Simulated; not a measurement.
## Al9Co2 (P2_1/c) as a reference phase

A reference phase for chemical potentials: Al9Co2 (P2_1/c).

Main program and level: unnamed code; plane-wave PAW DFT, r2SCAN; relaxation of a reference phase for chemical potentials; PAW set soft_1.

### 1. Set-up

Symmetry: P2_1/c, No. 14, monoclinic system. The conventional cell has a = 6.141 Å, b = 6.229 Å, c = 8.456 Å, α = 90.00°, β = 95.18°, γ = 90.00°. Nearest to Al lie 2 Co at 2.36 Å and 4 Al at 2.67 to 2.68 Å. Nearest to Al lie 2 Co at 2.41 to 2.46 Å and 1 Al at 2.68 Å. Al has 2 Co at 2.42 to 2.44 Å and 3 Al at 2.67 to 2.73 Å nearest. Nearest to Al lie 2 Co at 2.46 to 2.49 Å and 4 Al at 2.68 to 2.76 Å. Nearest to Al lie 2 Co at 2.44 to 2.48 Å and 4 Al at 2.73 to 2.76 Å. Nearest to Co lie 9 Al at 2.36 to 2.49 Å. Farther neighbours are not listed.

### 2. Reference phase

Lattice and positions are set free, within the symmetry that the program keeps.

Input file r2scan/input.yaml:

```yaml
crystal:
  lattice:
    - [6.141253, 0.0, 0.0]
    - [0.0, 6.228801, 0.0]
    - [-0.7636892, 0.0, 8.4211795]
  atoms:
    - { symbol: Al, position: [0.5, 0.0, 0.5] }
    - { symbol: Al, position: [0.5, 0.5, 0.0] }
    - { symbol: Al, position: [0.09326752, 0.03711818, 0.23333013] }
    - { symbol: Al, position: [0.90673248, 0.53711818, 0.26666987] }
    - { symbol: Al, position: [0.90673248, 0.96288182, 0.76666987] }
    - { symbol: Al, position: [0.09326752, 0.46288182, 0.73333013] }
    - { symbol: Al, position: [0.41237503, 0.71129564, 0.26950934] }
    - { symbol: Al, position: [0.58762497, 0.21129564, 0.23049066] }
    - { symbol: Al, position: [0.58762497, 0.28870436, 0.73049066] }
    - { symbol: Al, position: [0.41237503, 0.78870436, 0.76950934] }
    - { symbol: Al, position: [0.10931618, 0.80816181, 0.50289195] }
    - { symbol: Al, position: [0.89068382, 0.30816181, 0.99710805] }
    - { symbol: Al, position: [0.89068382, 0.19183819, 0.49710805] }
    - { symbol: Al, position: [0.10931618, 0.69183819, 0.00289195] }
    - { symbol: Al, position: [0.28495346, 0.38641187, 0.45695272] }
    - { symbol: Al, position: [0.71504654, 0.88641187, 0.04304728] }
    - { symbol: Al, position: [0.71504654, 0.61358813, 0.54304728] }
    - { symbol: Al, position: [0.28495346, 0.11358813, 0.95695272] }
    - { symbol: Co, position: [0.23605173, 0.38257533, 0.16678283] }
    - { symbol: Co, position: [0.76394827, 0.88257533, 0.33321717] }
    - { symbol: Co, position: [0.76394827, 0.61742467, 0.83321717] }
    - { symbol: Co, position: [0.23605173, 0.11742467, 0.66678283] }
basis:
  ecutwfc: 500
  xc_grid: 2
hamiltonian:
  xc: r2scan
  pseudopotentials: { kind: paw, paw: { folder: soft_1 } }
kpoints:
  mp_grid: { grid: [7, 6, 5] }
scf:
  occupations: { method: fermi_dirac, width: 0.05 }
  max_iter: 150
output:
  forces: true
  stress: true
relax:
  f_tol: 0.01
  max_steps: 60
  cell: {}
checkpoint:
  write: "../r2scan.run"
  compress: false
  write_wavefunctions: false
  write_every: 100000
```

The run is started by

```
dft run input.yaml --threads 4 --pin off --max-ram 6594MiB --backend cpu --events-out ev --progress --plain --runs-dir out
```

Numbers of over 12 decimals in the logs are rounded to 6 here.

Output:

```text
[... repeated set-up lines and file paths are left out, and long positions are rounded to six places ...]
Engine: dft, aarch64-unknown-linux-gnu
Pseudopotentials: kind: paw
Pseudopotential: Al, paw, valence charge 3, recommended cutoff 500 eV (meta_gga), soft_1/Al.paw
Pseudopotential: Co, paw, valence charge 17, recommended cutoff 500 eV (meta_gga), soft_1/Co.paw
Functional definition: r2SCAN
  parameter k0 = 0.174
  parameter k1 = 0.065
  parameter a1 = 4.9479
  exchange = r2scan_x(k0 = k0, k1 = k1, a1 = a1)
  correlation = r2scan_c
Crystal: 22 atoms, lattice volume = 322.132 Å³
Basis set: ecut = 500 eV, 8199 PW (Γ), exchange–correlation on 90×96×128 points (8 copies of the dense FFT grid, shifted against one another)
Bands: 83, of which v1, the nominal top of the filled ones, is band 61 counted from 1 (60 counted from 0)
Symmetry: 4 space group operations
Space group: P21/c (ITA 14), of the structure as read, at distance tolerance 6.9e-5 Å
k-points: 72 of 210
Non-local potential: Al, projectors of the file, l = 0: 2, l = 1: 2, l = 2: 1
Non-local potential: Co, projectors of the file, l = 0: 3, l = 1: 2, l = 2: 3, l = 3: 1
PAW form: soft (Blöchl's): semilocal exchange-correlation on the pseudo side does not see the compensation charge
PAW frozen core: Al, regenerated for the run's functional (the file was generated under x = pbe(κ = 0.804, μ = 0.219515), c = pbe(β = 0.066725))
PAW frozen core: Co, regenerated for the run's functional (the file was generated under x = pbe(κ = 0.804, μ = 0.219515), c = pbe(β = 0.066725))
PAW one-centre angular grid: Al, 302 points (default); XC on 160 Gauss nodes
PAW one-centre angular grid: Co, 590 points (default); XC on 160 Gauss nodes
Initial density: superposition of atomic densities (chi_scale 0.1, normalization cell, long waves kept (reshape's long-wave potential 0.01 eV rms))
Initial wavefunctions: pseudopotential atomic-orbital guess
Functional: x = r2scan, c = r2scan; τ floored in thin density (d = 2e-4 eV/Å³)
SCF iter   1: F=—  HF=-30265.646282 eV  |F-HF|=—  |Δ(HF+E_count)|=         —  Δρ=1.13e-1  dr2=5.49e1  dr2_τ=8.26e-1  ethr=3.10e-3  ⟨swp⟩=5.9  Hψ=24657  notcnv=0  defer=250
preconditioner: auto → Kerker (q_TF=auto, 2.321 Å⁻¹)  [metal: Δε(μ)=0.011 eV  Ē_g=7.214 eV  σ=0.050 eV  W_gap=0.05  n_scr=66 (ndim 8)  ℏωp=19.6 eV  f_vac=0.000  D(μ)=5.86/eV (n_scr^D=34)]
SCF iter   2: F=—  HF=-30270.299311 eV  |F-HF|=—  |Δ(HF+E_count)|=    4.65e0  Δρ=2.24e-1  dr2=1.15e2  dr2_τ=1.15e0  ethr=3.10e-3  ⟨swp⟩=3.9  Hψ=14441  notcnv=0  defer=756  recentre
SCF iter   3: F=—  HF=-30262.300413 eV  |F-HF|=—  |Δ(HF+E_count)|=    8.00e0  Δρ=6.63e-2  dr2=2.12e1  dr2_τ=4.38e-2  ethr=3.10e-3  ⟨swp⟩=4.0  Hψ=14802  notcnv=0  defer=760
SCF iter   4: F=—  HF=-30260.487814 eV  |F-HF|=—  |Δ(HF+E_count)|=    1.81e0  Δρ=2.95e-2  dr2=2.09e0  dr2_τ=2.06e-2  ethr=3.10e-3  ⟨swp⟩=2.1  Hψ=9106  notcnv=0  defer=767
SCF iter   5: F=—  HF=-30260.091198 eV  |F-HF|=—  |Δ(HF+E_count)|=   3.97e-1  Δρ=3.35e-2  dr2=3.09e0  dr2_τ=2.83e-2  ethr=1.72e-3  ⟨swp⟩=2.5  Hψ=8854  notcnv=0  defer=767
SCF iter   6: F=—  HF=-30259.944662 eV  |F-HF|=—  |Δ(HF+E_count)|=   1.47e-1  Δρ=9.68e-3  dr2=3.51e-1  dr2_τ=4.42e-3  ethr=1.72e-3  ⟨swp⟩=2.1  Hψ=7657  notcnv=0  defer=756
SCF iter   7: F=—  HF=-30259.921481 eV  |F-HF|=—  |Δ(HF+E_count)|=   2.32e-2  Δρ=2.93e-3  dr2=2.58e-2  dr2_τ=1.22e-4  ethr=2.88e-4  ⟨swp⟩=1.1  Hψ=5233  notcnv=0  defer=756
SCF iter   8: F=—  HF=-30259.920121 eV  |F-HF|=—  |Δ(HF+E_count)|=   1.36e-3  Δρ=4.88e-4  dr2=6.51e-4  dr2_τ=6.17e-6  ethr=2.11e-5  ⟨swp⟩=2.0  Hψ=6825  notcnv=0  defer=756
SCF iter   9: F=—  HF=-30259.920155 eV  |F-HF|=—  |Δ(HF+E_count)|=   3.46e-5  Δρ=1.70e-4  dr2=8.03e-5  dr2_τ=4.57e-7  ethr=5.34e-7  ⟨swp⟩=1.0  Hψ=5304  notcnv=0  defer=756
SCF iter  10: F=—  HF=-30259.920179 eV  |F-HF|=—  |Δ(HF+E_count)|=   2.38e-5  Δρ=9.80e-5  dr2=2.94e-5  dr2_τ=1.98e-7  ethr=6.58e-8  ⟨swp⟩=2.0  Hψ=8652  notcnv=0  defer=756
SCF iter  11: F=—  HF=-30259.920178 eV  |F-HF|=—  |Δ(HF+E_count)|=   7.47e-7  Δρ=2.40e-5  dr2=2.16e-6  dr2_τ=8.15e-9  ethr=2.41e-8  ⟨swp⟩=1.0  Hψ=5240  notcnv=0  defer=756
SCF iter  12: F=—  HF=-30259.920179 eV  |F-HF|=—  |Δ(HF+E_count)|=   2.59e-7  Δρ=1.15e-5  dr2=4.40e-7  dr2_τ=2.63e-9  ethr=1.77e-9  ⟨swp⟩=2.2  Hψ=8048  notcnv=0  defer=756
SCF iter  13: F=-30259.920179 eV  HF=-30259.920179 eV  |F-HF|=2.56e-9  |Δ(HF+E_count)|=   1.79e-9  Δρ=1.01e-6  dr2=3.58e-9  dr2_τ=1.01e-11  ethr=8.20e-11  ⟨swp⟩=4.0  Hψ=16879  notcnv=0
SCF 1 converged in 13 iterations: F = -30259.920179 eV  dr2 = 3.58e-9
  greatest PAW one-centre occupation: 1.000 electrons in one spin orbital (limit 2), on the Co atom at site 21 (counted from 0), in its partial waves of l = 1
relax step   1: F+E_penalty+E_count = -30259.92017857 eV  Δ(F+E_penalty+E_count) = +0.000e0 eV  max|allowed force component| = 1.742e-2 eV/Å  Δτ_max = 0.0000 Å  P = +0.223 GPa  Ω = 322.132 Å³  (13 SCF iters, dr2 threshold 1.00e-7 eV, accepted)
[... the SCF cycles and remarks between the steps are left out from here to the last step ...]
relax step   2: F+E_penalty+E_count = -30259.92097070 eV  Δ(F+E_penalty+E_count) = -7.921e-4 eV  max|allowed force component| = 1.166e-2 eV/Å  Δτ_max = 0.0035 Å  P = +0.015 GPa  Ω = 322.771 Å³  energy of the carried Pulay correction = -8.463e-5 eV  (6 SCF iters, dr2 threshold 1.57e-7 eV, accepted)
relax step   3: F+E_penalty+E_count = -30259.92108376 eV  Δ(F+E_penalty+E_count) = -1.131e-4 eV  max|allowed force component| = 5.246e-3 eV/Å  Δτ_max = 0.0025 Å  P = -0.012 GPa  Ω = 322.861 Å³  energy of the carried Pulay correction = -9.661e-5 eV  (8 SCF iters, dr2 threshold 8.49e-9 eV, accepted)
Initial wavefunctions: pseudopotential atomic-orbital guess (no wavefunctions were taken with the density)
iter 1 solved again at ethr=2.97e-6 eV; its pass at ethr=3.10e-3 eV (dr2=3.62e-3 eV) is discarded
SCF iter   1: F=—  HF=-30259.921161 eV  |F-HF|=—  |Δ(HF+E_count)|=         —  Δρ=2.91e-6  dr2=6.44e-9  dr2_τ=6.12e-9  ethr=2.97e-6  ⟨swp⟩=3.4  Hψ=37596  notcnv=0
eigensolver tolerance schedule: the retry pair's looser diagonalisation over-reported the residual by 561651.95 of it (diagonalisation noise at an unbounded share of the residual, at the tolerance the schedule requests for it); [...]
SCF iter   2: F=—  HF=-30259.921179 eV  |F-HF|=—  |Δ(HF+E_count)|=   1.78e-5  Δρ=8.07e-6  dr2=1.68e-7  dr2_τ=2.02e-9  ethr=5.28e-12  ⟨swp⟩=4.0  Hψ=18058  notcnv=0
SCF iter   3: F=—  HF=-30259.921179 eV  |F-HF|=—  |Δ(HF+E_count)|=   1.82e-8  Δρ=8.42e-6  dr2=1.77e-7  dr2_τ=1.52e-9  ethr=5.28e-12  ⟨swp⟩=2.1  Hψ=10462  notcnv=0
SCF iter   4: F=—  HF=-30259.921179 eV  |F-HF|=—  |Δ(HF+E_count)|=   5.02e-9  Δρ=7.42e-7  dr2=7.08e-10  dr2_τ=1.31e-10  ethr=5.28e-12  ⟨swp⟩=2.0  Hψ=10123  notcnv=0
SCF iter   5: F=—  HF=-30259.921179 eV  |F-HF|=—  |Δ(HF+E_count)|=   3.83e-9  Δρ=2.98e-7  dr2=3.07e-10  dr2_τ=7.67e-12  ethr=1.00e-12  ⟨swp⟩=2.0  Hψ=9083  notcnv=0
SCF iter   6: F=-30259.921179 eV  HF=-30259.921179 eV  |F-HF|=7.28e-12  |Δ(HF+E_count)|=  2.84e-10  Δρ=2.05e-7  dr2=1.60e-10  dr2_τ=1.64e-12  ethr=1.00e-12  ⟨swp⟩=4.0  Hψ=17369  notcnv=0
SCF 4 converged in 6 iterations: F = -30259.921179 eV  dr2 = 1.60e-10
relax step   4: F+E_penalty+E_count = -30259.92117924 eV  Δ(F+E_penalty+E_count) = -9.548e-5 eV  max|allowed force component| = 5.251e-3 eV/Å  Δτ_max = 0.0000 Å  P = -0.012 GPa  Ω = 322.861 Å³  stress off target by 2.16e-2 GPa  SCF on the basis re-selected at this cell (its energy is not comparable with the rows above)  (6 SCF iters)
basis re-selected at this cell: Δ(F+E_penalty+E_count) = -9.548e-5 eV, ΔP = +0.000 GPa vs the last step (what re-selecting the basis moved, of the pressure what is left beyond the Pulay correction that the steps carried, after the strain that the cell walked [...]
SCF converged after 6 iterations
Free energy (F): -30259.921179 eV
Harris-Foulkes:  -30259.921179 eV  (|F-HF|=7.28e-12)
Internal energy: -30259.873093 eV  (E = F + TS)
E sigma→0 (E₀):  -30259.897136 eV
Entropy (-TS):   -0.048086 eV (-2.186 meV/atom)
Fermi energy:    9.658030 eV
--- Per-component energies (eV) ---
  E_band       = -1397.557497
  E_kinetic    = 1612.264021
  E_local      = -18488.617031  (includes V_loc(G=0)·N_el)
  E_nonlocal   = 1930.134428
  E_hartree    = 8503.602330
  E_xc         = -987.360636
  E_vxc        = -1097.911606  (∫ρ·V_xc dr)
  E_paw        = -14902.928421  (= ΣΔE_a)
  E_vpaw       = -2423.757609  (= ΣTr[D̂ρ^β])
  E_aug_tail   = -0.000293  (compensation charges beyond the density's cutoff)
  E_vtau       = 63.127383  (kinetic-family band-sum trace: ∫τ·v_τ [+ j·A + Jᵃ·Aᵃ] dr)
  E_ewald      = -7924.704724
  E_core_change = -2.262767  (= ΣΔE_core)
  E_smearing   = -0.048086  (= −TS)
  E_closure    = 0.000000  (closes the sum)
  Σ components = -30259.921179   (vs F -30259.921179, Δ=0.00e0)
--- Forces (eV/Å), atoms counted from 1 ---
  atom   1  Al     0.00000000     0.00000000     0.00000000
  atom   2  Al     0.00000000     0.00000000     0.00000000
  atom   3  Al    -0.00035377    -0.00239653     0.00130304
  atom   4  Al     0.00035377    -0.00239653    -0.00130304
  atom   5  Al     0.00035377     0.00239653    -0.00130304
  atom   6  Al    -0.00035377     0.00239653     0.00130304
  atom   7  Al     0.00049412    -0.00231264     0.00094358
  atom   8  Al    -0.00049412    -0.00231264    -0.00094358
  atom   9  Al    -0.00049412     0.00231264    -0.00094358
  atom  10  Al     0.00049412     0.00231264     0.00094358
  atom  11  Al     0.00099723    -0.00065657     0.00185416
  atom  12  Al    -0.00099723    -0.00065657    -0.00185416
  atom  13  Al    -0.00099723     0.00065657    -0.00185416
  atom  14  Al     0.00099723     0.00065657     0.00185416
  atom  15  Al    -0.00070552    -0.00273712    -0.00008200
  atom  16  Al     0.00070552    -0.00273712     0.00008200
  atom  17  Al     0.00070552     0.00273712     0.00008200
  atom  18  Al    -0.00070552     0.00273712    -0.00008200
  atom  19  Co     0.00525053     0.00094245    -0.00055662
  atom  20  Co    -0.00525053     0.00094245     0.00055662
  atom  21  Co    -0.00525053    -0.00094245     0.00055662
  atom  22  Co     0.00525053    -0.00094245    -0.00055662
  max |Σ_I F_I| component: 8.67e-19 eV/Å
--- Stress (GPa, compression-positive) ---
       -0.008587       0.000000       0.004996
        0.000000      -0.007413      -0.000000
        0.004996      -0.000000      -0.019738
  P = ⅓ Tr σ = -0.0119 GPa (-0.119 kbar)
--- Relaxed structure (3 steps of the walk, 3 accepted, 1 SCFs on fresh bases) ---
  F+E_penalty+E_count = -30259.92117924 eV   max|allowed force component| = 5.251e-3 eV/Å   (the final SCF, on the basis selected at the relaxed cell)
  cell:  # Å, volume = 322.8612 Å³
    - [6.145546, 0, 0.00113702]
    - [0, 6.232298, 0]
    - [-0.762664, 0, 8.429464]
  atoms:
    - { symbol: Al, position: [0.500000, 0, 0.500000] }
    - { symbol: Al, position: [0.5, 0.5, 0] }
    - { symbol: Al, position: [0.093153, 0.036550, 0.232985] }
    - { symbol: Al, position: [0.906847, 0.536550, 0.267015] }
    - { symbol: Al, position: [0.906847, 0.963450, 0.767015] }
    - { symbol: Al, position: [0.093153, 0.463450, 0.732985] }
    - { symbol: Al, position: [0.412641, 0.710677, 0.270018] }
    - { symbol: Al, position: [0.587359, 0.210677, 0.229982] }
    - { symbol: Al, position: [0.587359, 0.289323, 0.729982] }
    - { symbol: Al, position: [0.412641, 0.789323, 0.770018] }
    - { symbol: Al, position: [0.109323, 0.808500, 0.502757] }
    - { symbol: Al, position: [0.890677, 0.308500, 0.997243] }
    - { symbol: Al, position: [0.890677, 0.191500, 0.497243] }
    - { symbol: Al, position: [0.109323, 0.691500, 0.002757] }
    - { symbol: Al, position: [0.284392, 0.386182, 0.456788] }
    - { symbol: Al, position: [0.715608, 0.886182, 0.043212] }
    - { symbol: Al, position: [0.715608, 0.613818, 0.543212] }
    - { symbol: Al, position: [0.284392, 0.113818, 0.956788] }
    - { symbol: Co, position: [0.236219, 0.382437, 0.166718] }
    - { symbol: Co, position: [0.763781, 0.882437, 0.333282] }
    - { symbol: Co, position: [0.763781, 0.617563, 0.833282] }
    - { symbol: Co, position: [0.236219, 0.117563, 0.666718] }
```

Wall time 4.2 min (4 threads of Arm Neoverse V1, shared host); peak memory 2.5 GiB; 17 min of CPU time.

This run has no spin polarisation, although Co can carry a moment.

Step by step:

```
step  energy less that of the first step (eV)  largest force component (eV/Å)  pressure (GPa)  volume (Å³)
   1                                   0.0000                          0.0174            0.22       322.13
   2                                  -0.0008                          0.0117            0.01       322.77
   3                                  -0.0009                          0.0052           -0.01       322.86
  4*                                  -0.0010                          0.0053           -0.01       322.86
```

Relaxation steps marked * repeat the geometry before them on a plane-wave basis chosen anew for their cell, so energy and pressure can jump there.

Forces are held to the 4 operations that the run works with; a distortion that breaks them can't arise in this run.

```
     cell as run  before  after  change
           a (Å)   6.141  6.146  +0.1 %
           b (Å)   6.229  6.232  +0.1 %
           c (Å)   8.456  8.464  +0.1 %
           β (°)   95.18  95.16  -0.0 %
volume (Å³/atom)   14.64  14.68  +0.2 %
```

Final coordinates:

```xyz
22
Lattice="6.1455 0.0000 0.0011 0.0000 6.2323 0.0000 -0.7627 0.0000 8.4295" Properties=species:S:1:pos:R:3 pbc="T T T"
Al    2.6914    0.0000    4.2153
Al    3.0728    3.1161    0.0006
Al    0.3948    0.2278    1.9640
Al    5.3694    3.3439    2.2518
Al    4.9881    6.0045    6.4666
Al    0.0135    2.8884    6.1788
Al    2.3300    4.4292    2.2766
Al    3.4342    1.3130    1.9393
Al    3.0529    1.8031    6.1540
Al    1.9486    4.9193    6.4913
Al    0.2884    5.0388    4.2381
Al    4.7131    1.9227    8.4072
Al    5.0945    1.1935    4.1925
Al    0.6697    4.3096    0.0234
Al    1.3994    2.4068    3.8508
Al    4.3648    5.5230    0.3651
Al    3.9835    3.8255    4.5798
Al    1.0180    0.7093    8.0655
Co    1.3245    2.3835    1.4056
Co    4.4397    5.4996    2.8103
Co    4.0583    3.8488    7.0250
Co    0.9432    0.7327    5.6203
```

Numbers from this step:

```
energy per atom on the program's zero : -1375.4499 eV
```

### 3. What came out

| Item | Value |
| --- | --- |
| formation energy from Al (fcc) and Co (hcp) | -0.285 eV/atom |
| volume per atom, start and end | 14.64 and 14.68 Å³ |
| cell vectors at the end, lengths | 6.146, 6.232, 8.464 Å |

The cell grew by 0.2 % in volume. First to last step the energy falls by 0.001 eV, across changes of basis; the largest move, 0.006 Å, is that of Al10 and 3 other atoms alike. The energy per atom is on the program's own zero and has a meaning only in differences between runs alike.

[Logs are printed without paths, hosts, clocks, repeated set-up lines and the standing remarks that a program may print on its own settings, such as how far it seeks lower states.]

[Elemental Th, Pa, Ac and Ra were run at their measured lattice, without relaxation.]

[Hosts, paths, dates, database ids (printed as entryN), source tags and the programs' standing remarks are cut or masked in the printed files.]
